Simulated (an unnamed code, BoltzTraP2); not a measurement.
# LiLuO2: band edges, effective masses and transport

How do electrons and holes move in LiLuO2? Find the band edges, their curvature and the transport coefficients against doping.

Calculated with the unnamed code; DFT PBEsol, scalar-relativistic, plane waves, PAW.

### Step 1. Starting point

Symmetry: R-3m, No. 166, trigonal system. Conventional cell: a = 3.274 Å, b = 3.274 Å, c = 15.098 Å, α = 90.00°, β = 90.00°, γ = 120.00°. Nearest to Li lie 6 O at 2.32 Å. Nearest to Lu lie 6 O at 2.22 Å. Nearest to O lie 3 Lu at 2.22 Å and 3 Li at 2.32 Å. Farther neighbours and most contacts between anions are not listed.

### Step 2. A first look on a coarse mesh

A cheap first run: it tells metal from semiconductor and sets the mesh and the occupations of what follows.

Contents of input.yaml:

```yaml
crystal:
  lattice:
    - [1.636918, 0.945075, 5.032526]
    - [-1.636918, 0.945075, 5.032526]
    - [0.0, -1.89015, 5.032526]
  atoms:
    - { symbol: Li, position: [1.0, 0.0, 0.0] }
    - { symbol: Lu, position: [0.5, 0.5, 0.5] }
    - { symbol: O, position: [0.243887, 0.243887, 0.243887] }
    - { symbol: O, position: [0.756113, 0.756113, 0.756113] }
kpoints:
  mp_grid: { grid: [6, 6, 6] }
hamiltonian:
  xc: pbesol
scf:
  occupations: { method: gaussian, width: 0.1 }
output:
  forces: true
  stress: true
  eigenvalues: true
```

Run with:

```console
$ dft run input.yaml --threads 2 --pin off --max-ram 5120MiB --backend cpu --events-out ev --progress --plain --runs-dir out
```

Numbers of over 12 decimals in the logs are rounded to 6 here.

The program printed:

```text
basis.fft_grid_basis auto: the FFT boxes are laid along the combinations [[1, 0, -1], [0, 1, -1], [0, 0, 1]] of the cell's own vectors, 3.274, 3.274 and 5.376 Å long. The dense box has 24×24×36 points. Along the cell's own vectors, as sized, it would have 36×36×36, 2.25 times as many. Of the 12 symmetry operations that the crystal satisfies within crystal.symmetry.tolerance (time reversal apart; of a slab, those that [...]
Engine: dft, aarch64-unknown-linux-gnu
Pseudopotentials: kind: paw
Pseudopotential: Li, paw, valence charge 3, recommended cutoff 420 eV (normal), Li.paw
Pseudopotential: Lu, paw, valence charge 25, recommended cutoff 420 eV (normal), Lu.paw
Pseudopotential: O, paw, valence charge 6, recommended cutoff 420 eV (normal), O.paw
Functional definition: PBEsol
  exchange = pbesol_x
  correlation = pbesol_c
Crystal: 4 atoms, lattice volume = 46.712 Å³
Basis set: ecut = 420 eV, 923 PW (Γ), FFT grids on a1−a3, a2−a3, a3, exchange–correlation on 48×48×72 points (8 copies of the dense FFT grid, shifted against one another)
Bands: 24, of which v1, the nominal top of the filled ones, is band 20 counted from 1 (19 counted from 0)
Symmetry: 12 space group operations
Space group: R-3m (ITA 166), of the structure as read, at distance tolerance 3.6e-5 Å
k-points: 32 of 216
Non-local potential: Li, projectors of the file, l = 0: 3, l = 1: 2, l = 2: 1
Non-local potential: Lu, projectors of the file, l = 0: 3, l = 1: 2, l = 2: 2, l = 3: 3
Non-local potential: O, projectors of the file, l = 0: 2, l = 1: 2, l = 2: 1
PAW form: soft (Blöchl's): semilocal exchange-correlation on the pseudo side does not see the compensation charge
PAW frozen core: Lu, regenerated for the run's functional, and the local potential with it (the file was generated under x = pbe(κ = 0.804, μ = 0.219515), c = pbe(β = 0.066725))
PAW frozen core: O, regenerated for the run's functional, and the local potential with it (the file was generated under x = pbe(κ = 0.804, μ = 0.219515), c = pbe(β = 0.066725))
PAW one-centre angular grid: Li, 110 points (default); XC on 64 Gauss nodes
PAW one-centre angular grid: Lu, 590 points (default); XC on 64 Gauss nodes
PAW one-centre angular grid: O, 110 points (default); XC on 64 Gauss nodes
Initial density: superposition of atomic densities (neutral atoms: chi_scale 0, normalization atom), corrected by the library's trained network
Initial wavefunctions: pseudopotential atomic-orbital guess
Functional: x = pbesol(κ = 0.804, μ = 0.123457), c = pbesol(β = 0.046)
SCF iter   1: F=—  HF=-15942.771920 eV  |F-HF|=—  |Δ(HF+E_count)|=         —  Δρ=1.58e-2  dr2=1.03e-1  ethr=1.77e-3  ⟨swp⟩=5.5  Hψ=3951  notcnv=0
preconditioner: auto → none  [insulator: Δε(μ)=4.040 eV  Ē_g=13.982 eV  σ=0.100 eV  W_gap=1.00  n_scr=16 (ndim 8)  ℏωp=32.6 eV  f_vac=0.033  D(μ)=0.00/eV (n_scr^D=0)  ε∞_Penn≈6.4]
SCF iter   2: F=—  HF=-15942.757289 eV  |F-HF|=—  |Δ(HF+E_count)|=   1.46e-2  Δρ=1.20e-2  dr2=5.68e-2  ethr=2.59e-4  ⟨swp⟩=3.1  Hψ=2058  notcnv=0
SCF iter   3: F=—  HF=-15942.742841 eV  |F-HF|=—  |Δ(HF+E_count)|=   1.44e-2  Δρ=1.02e-3  dr2=2.38e-4  ethr=1.42e-4  ⟨swp⟩=2.0  Hψ=1362  notcnv=0
SCF iter   4: F=—  HF=-15942.742688 eV  |F-HF|=—  |Δ(HF+E_count)|=   1.54e-4  Δρ=4.81e-4  dr2=5.86e-5  ethr=5.96e-7  ⟨swp⟩=3.2  Hψ=2002  notcnv=0
SCF iter   5: F=—  HF=-15942.742697 eV  |F-HF|=—  |Δ(HF+E_count)|=   9.15e-6  Δρ=1.10e-4  dr2=2.25e-6  ethr=1.47e-7  ⟨swp⟩=2.6  Hψ=1566  notcnv=0
SCF iter   6: F=—  HF=-15942.742698 eV  |F-HF|=—  |Δ(HF+E_count)|=   1.44e-6  Δρ=3.83e-5  dr2=4.82e-7  ethr=5.64e-9  ⟨swp⟩=2.5  Hψ=1594  notcnv=0
SCF iter   7: F=-15942.742698 eV  HF=-15942.742698 eV  |F-HF|=8.19e-9  |Δ(HF+E_count)|=   1.82e-7  Δρ=1.08e-5  dr2=1.81e-8  ethr=2.50e-10  ⟨swp⟩=6.8  Hψ=5523  notcnv=0
SCF 1 converged in 7 iterations: F = -15942.742698 eV  dr2 = 1.81e-8
  greatest PAW one-centre occupation: 0.999 electrons in one spin orbital (limit 2), on the Li atom at site 0 (counted from 0), in its partial waves of l = 0
SCF converged after 7 iterations
Free energy (F): -15942.742698 eV
Harris-Foulkes:  -15942.742698 eV  (|F-HF|=8.19e-9)
Internal energy: -15942.742698 eV  (E = F + TS)
E sigma→0 (E₀):  -15942.742698 eV
Fermi energy:    11.699015 eV
--- Per-component energies (eV) ---
  E_band       = -65.362305
  E_kinetic    = 794.634433
  E_local      = -8313.270694  (includes V_loc(G=0)·N_el)
  E_nonlocal   = 645.685561
  E_hartree    = 3502.381448
  E_xc         = -375.976512
  E_vxc        = -462.478466  (∫ρ·V_xc dr)
  E_paw        = -7580.017325  (= ΣΔE_a)
  E_vpaw       = 265.296590  (= ΣTr[D̂ρ^β])
  E_aug_tail   = 0.004901  (compensation charges beyond the density's cutoff)
  E_ewald      = -4617.447253
  E_core_change = 1.262743  (= ΣΔE_core)
  E_smearing   = -0.000000  (= −TS)
  E_closure    = 0.000000  (closes the sum)
  Σ components = -15942.742698   (vs F -15942.742698, Δ=0.00e0)
--- Forces (eV/Å), atoms counted from 1 ---
  atom   1  Li     0.00000000    -0.00000000     0.00000000
  atom   2  Lu    -0.00000000     0.00000000     0.00000000
  atom   3  O      0.00000000     0.00000000     0.05479391
  atom   4  O     -0.00000000    -0.00000000    -0.05479391
  max |Σ_I F_I| component: 2.31e-18 eV/Å
--- Stress (GPa, compression-positive) ---
       -2.516883       0.000000      -0.000000
        0.000000      -2.516883       0.000000
       -0.000000       0.000000      -1.812407
  P = ⅓ Tr σ = -2.2821 GPa (-22.821 kbar)
--- Band table (eV; the first three rows and the last of 32) ---
  k-point 0: bands = [... 16 lower, 7.9283, 9.5437, 9.5437, 9.5997, 13.8961, 15.9941, 15.9941, 16.8377]
  k-point 1: bands = [... 16 lower, 7.9872, 8.7724, 9.2983, 9.5269, 14.8375, 15.3718, 16.5919, 16.7867]
  k-point 2: bands = [... 16 lower, 7.9688, 8.0331, 9.0404, 9.0882, 14.5383, 16.5001, 17.2512, 17.9346]
  k-point 31: bands = [... 16 lower, 7.9283, 8.7351, 9.4803, 9.4803, 14.6905, 16.0386, 16.0386, 16.6722]
```

Wall time 1.5 s (2 threads of Arm Neoverse V2, shared host); peak memory 0.33 GiB.

Reading the cycles: dr2 is the Hartree energy of the density residual (eV), the measure of convergence; HF is the Harris–Foulkes estimate of the energy, which meets the free energy F at convergence.

Numbers from this step:

```yaml
free_energy: -15942.7427 eV
pressure: -2.282 GPa
energy_per_atom: -3985.6857 eV
volume_per_atom: 11.68 Å³
vbm_k: 0, 0, 0
cbm_k: 0, -0.5, -0.5
gap_on_the_ground_state_mesh: 4.201 eV
direct_gap_on_the_ground_state_mesh: 4.296 eV
```

Force by atom:

```
atom  x (eV/Å)  y (eV/Å)  z (eV/Å)    size
 Li1    0.0000    0.0000    0.0000  0.0000
 Lu2    0.0000    0.0000    0.0000  0.0000
  O3    0.0000    0.0000    0.0548  0.0548
  O4    0.0000    0.0000   -0.0548  0.0548
```

The cell starts stretched (-2.3 GPa), and the mesh shows a gap of 4.20 eV.

[end of part 1 of 4]

[Launcher and loader lines and one remark on files are left out of these logs.]

[Logs are printed without paths, hosts, clocks, repeated set-up lines and the standing remarks that a program may print on its own settings, such as how far it seeks lower states.]

[Hosts, paths, dates, database ids (printed as entryN), source tags and the programs' standing remarks are cut or masked in the printed files.]
